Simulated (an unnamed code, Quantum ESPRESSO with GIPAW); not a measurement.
# Solid-state NMR of BeF2 by GIPAW

Aim: the magnetic shielding tensor of every site in BeF2 and the field gradients at its nuclei.

Program: Quantum ESPRESSO with GIPAW 8.0dev (patched build). Level of theory: DFT, PBEsol, plane-wave PAW (pslibrary 1.0.0 recipes), scalar-relativistic, GIPAW; a patched development version of the program. Results are calculated unless marked as measured.

### Step 1. Set-up

The structure is trigonal, space group P3_121 (No. 152). Conventional cell: a = 4.688 Å, b = 4.688 Å, c = 5.185 Å, α = 90.00°, β = 90.00°, γ = 120.00°. Nearest to F lie 2 Be at 1.54 to 1.55 Å. Nearest to Be lie 4 F at 1.54 to 1.55 Å. Farther neighbours and most contacts between anions are not listed.

The cell is an entry of the Crystallography Open Database; it need not be the form that is stable at ambient conditions.

This structure had its atoms relaxed beforehand (DFT, PBEsol, plane-wave PAW (pslibrary 1.0.0 recipes), Quantum ESPRESSO with GIPAW), starting from the database entry, since shieldings follow bond lengths closely.

### Step 2. The SCF step

GIPAW is a response on top of the ground state, so the wavefunctions come first. Their errors pass straight into the induced current, hence the tight threshold. No empty states are asked for: the response is solved without them. The mesh has a spacing of 0.41 Å⁻¹ at most. The PAW files were made with ld1.x from the pslibrary 1.0.0 recipes, with GIPAW reconstruction switched on (the recipe of F slightly mended, as the packaged one fails to give a sound file).

run_scf.py reads:

```python
from ase import Atoms
from ase.calculators.espresso import Espresso, EspressoProfile

atoms = Atoms(
    ['F', 'F', 'F', 'F', 'F', 'F', 'Be', 'Be', 'Be'],
    cell=[
        [4.68800000, 0.00000000, 0.00000000],
        [-2.34400000, 4.05992709, 0.00000000],
        [0.00000000, 0.00000000, 5.18500000],
    ],
    scaled_positions=[
        [0.58708681, 0.86181072, 0.11452839],
        [0.13818928, 0.72527609, 0.44786173],
        [0.27472391, 0.41291319, 0.78119506],
        [0.86181072, 0.58708681, 0.88547161],
        [0.72527609, 0.13818928, 0.55213827],
        [0.41291319, 0.27472391, 0.21880494],
        [0.53484627, 0.53484627, 0.00000000],
        [-0.00000000, 0.46515373, 0.66666667],
        [0.46515373, -0.00000000, 0.33333333],
    ],
    pbc=True,
)
atoms.calc = Espresso(
    profile=EspressoProfile(command='mpirun -np 4 pw.x -nk 4', pseudo_dir='./'),
    pseudopotentials={
        'F': 'F.pbesol-n-kjpaw_psl.1.0.0-gipaw.UPF',
        'Be': 'Be.pbesol-n-kjpaw_psl.1.0.0-gipaw.UPF',
    },
    input_data={
        'control': {'calculation': 'scf', 'prefix': 'x', 'outdir': './tmp/'},
        'system': {'ecutwfc': 55, 'ecutrho': 330, 'nbnd': 24},
        'electrons': {'conv_thr': 1.0e-10, 'mixing_beta': 0.7, 'electron_maxstep': 100},
    },
    kpts=(4, 4, 3),
    koffset=(0, 0, 0),
)
print('energy', atoms.get_potential_energy(), 'eV')
```

ASE writes espresso.pwi from it and starts pw.x, whose log goes to espresso.pwo.

espresso.pwi reads:

```
&CONTROL
   calculation      = 'scf'
   outdir           = './tmp/'
   prefix           = 'x'
   pseudo_dir       = './'
/
&SYSTEM
   nbnd             = 24
   ecutwfc          = 55
   ecutrho          = 330
   ntyp             = 2
   nat              = 9
   ibrav            = 0
/
&ELECTRONS
   electron_maxstep = 100
   conv_thr         = 1e-10
   mixing_beta      = 0.7
/
&IONS
/
&CELL
/
&FCP
/
&RISM
/
ATOMIC_SPECIES
F 18.998403163 F.pbesol-n-kjpaw_psl.1.0.0-gipaw.UPF
Be 9.0121831 Be.pbesol-n-kjpaw_psl.1.0.0-gipaw.UPF

K_POINTS automatic
4 4 3  0 0 0

CELL_PARAMETERS angstrom
4.68800000000000 0.00000000000000 0.00000000000000
-2.34400000000000 4.05992709000000 0.00000000000000
0.00000000000000 0.00000000000000 5.18500000000000

ATOMIC_POSITIONS angstrom
F 0.7321786376 3.4988886886 0.5938297021  
F -1.0522158103 2.9445680455 2.3221630700  
F 0.3200371727 1.6763974459 4.0504963861  
F 2.6640371727 2.3835296441 4.5911702978  
F 3.0761786376 0.5610384014 2.8628369299  
F 1.2917841897 1.1153590445 1.1345036139  
Be 1.2536796569 2.1714368606 0.0000000000  
Be -1.0903203431 1.8884902294 3.4566666839  
Be 2.1806406862 0.0000000000 1.7283333160
```

Launch:

```
python run_scf.py
```

Log:

```text
Warning: card &CELL ignored
Warning: card &FCP ignored
Warning: card &RISM ignored

     using ibrav=0 with symmetry is DISCOURAGED, use correct ibrav instead

     bravais-lattice index     =            0
     lattice parameter (alat)  =       8.8590  a.u.
     unit-cell volume          =     665.9647 (a.u.)^3
     number of atoms/cell      =            9
     number of atomic types    =            2
     number of electrons       =        48.00
     number of Kohn-Sham states=           24
     kinetic-energy cutoff     =      55.0000  Ry
     charge density cutoff     =     330.0000  Ry
     scf convergence threshold =      1.0E-10
     mixing beta               =       0.7000
     number of iterations used =            8  plain     mixing
     Exchange-correlation= SLA-PW-PSX-PSC
                           (   1   4  10   8   0   0   0)
[...]
F                 7.00    18.99840     F ( 1.00)
     Be                2.00     9.01218     Be( 1.00)

      6 Sym. Ops. (no inversion) found ( 4 have fractional translation)
[...]
number of k points=     9
[...]
Dense  grid:    67437 G-vectors     FFT dimensions: (  54,  54,  60)

     Smooth grid:    36611 G-vectors     FFT dimensions: (  45,  45,  48)

     Check: negative core charge=   -0.000002

     Initial potential from superposition of free atoms

     starting charge      47.9995, renormalised to      48.0000
     Starting wfcs are   36 randomized atomic wfcs

     Self-consistent Calculation

     iteration #  1     ecut=    55.00 Ry     beta= 0.70
     Davidson diagonalization with overlap
     ethr =  1.00E-02,  avg # of iterations =  2.0

     total energy              =    -373.29150700 Ry
     estimated scf accuracy    <       0.76686874 Ry

     iteration #  2     ecut=    55.00 Ry     beta= 0.70
     Davidson diagonalization with overlap
     ethr =  1.60E-03,  avg # of iterations =  5.0

     total energy              =    -373.61825645 Ry
     estimated scf accuracy    <       0.45485272 Ry

     iteration #  3     ecut=    55.00 Ry     beta= 0.70
     Davidson diagonalization with overlap
     ethr =  9.48E-04,  avg # of iterations =  2.0

     total energy              =    -373.67725174 Ry
     estimated scf accuracy    <       0.02259987 Ry

[...]
total energy              =    -373.70155731 Ry
[...]
iteration # 15     ecut=    55.00 Ry     beta= 0.70
     Davidson diagonalization with overlap
     ethr =  7.46E-12,  avg # of iterations =  4.0

     total energy              =    -373.70155731 Ry
     estimated scf accuracy    <          6.4E-10 Ry

     iteration # 16     ecut=    55.00 Ry     beta= 0.70
     Davidson diagonalization with overlap
     ethr =  1.34E-12,  avg # of iterations =  4.9

     End of self-consistent calculation
     [one-electron energies left out]

!    total energy              =    -373.70155731 Ry
     total all-electron energy =     -1284.474944 Ry
     estimated scf accuracy    <          1.5E-12 Ry

     The total energy is the sum of the following terms:
     one-electron contribution =    -172.14243172 Ry
     hartree contribution      =     112.64500427 Ry
     xc contribution           =     -61.94444387 Ry
     ewald contribution        =    -175.91759186 Ry
     one-center paw contrib.   =     -76.34209412 Ry

     convergence has been achieved in  16 iterations
[...]
JOB DONE.
```

It took 14 s on 4 MPI ranks of Arm Neoverse V2, shared host; peak memory 0.42 GiB.

It converged in 16 cycles to an estimated accuracy of 2e-12 Ry, on 9 irreducible k-points.

(Part 1 of 2 ends here.)

[Banner, clock, file and message-heading lines were taken out of the pw.x and gipaw.x logs.]

[Logs are printed without paths, hosts, clocks, repeated set-up lines and the standing remarks that a program may print on its own settings, such as how far it seeks lower states.]

[Hosts, paths, dates, database ids (printed as entryN), source tags and the programs' standing remarks are cut or masked in the printed files.]

[Where no reference line passes its bar on scatter, no shift is given, so a measured shift of this compound may stand uncompared.]
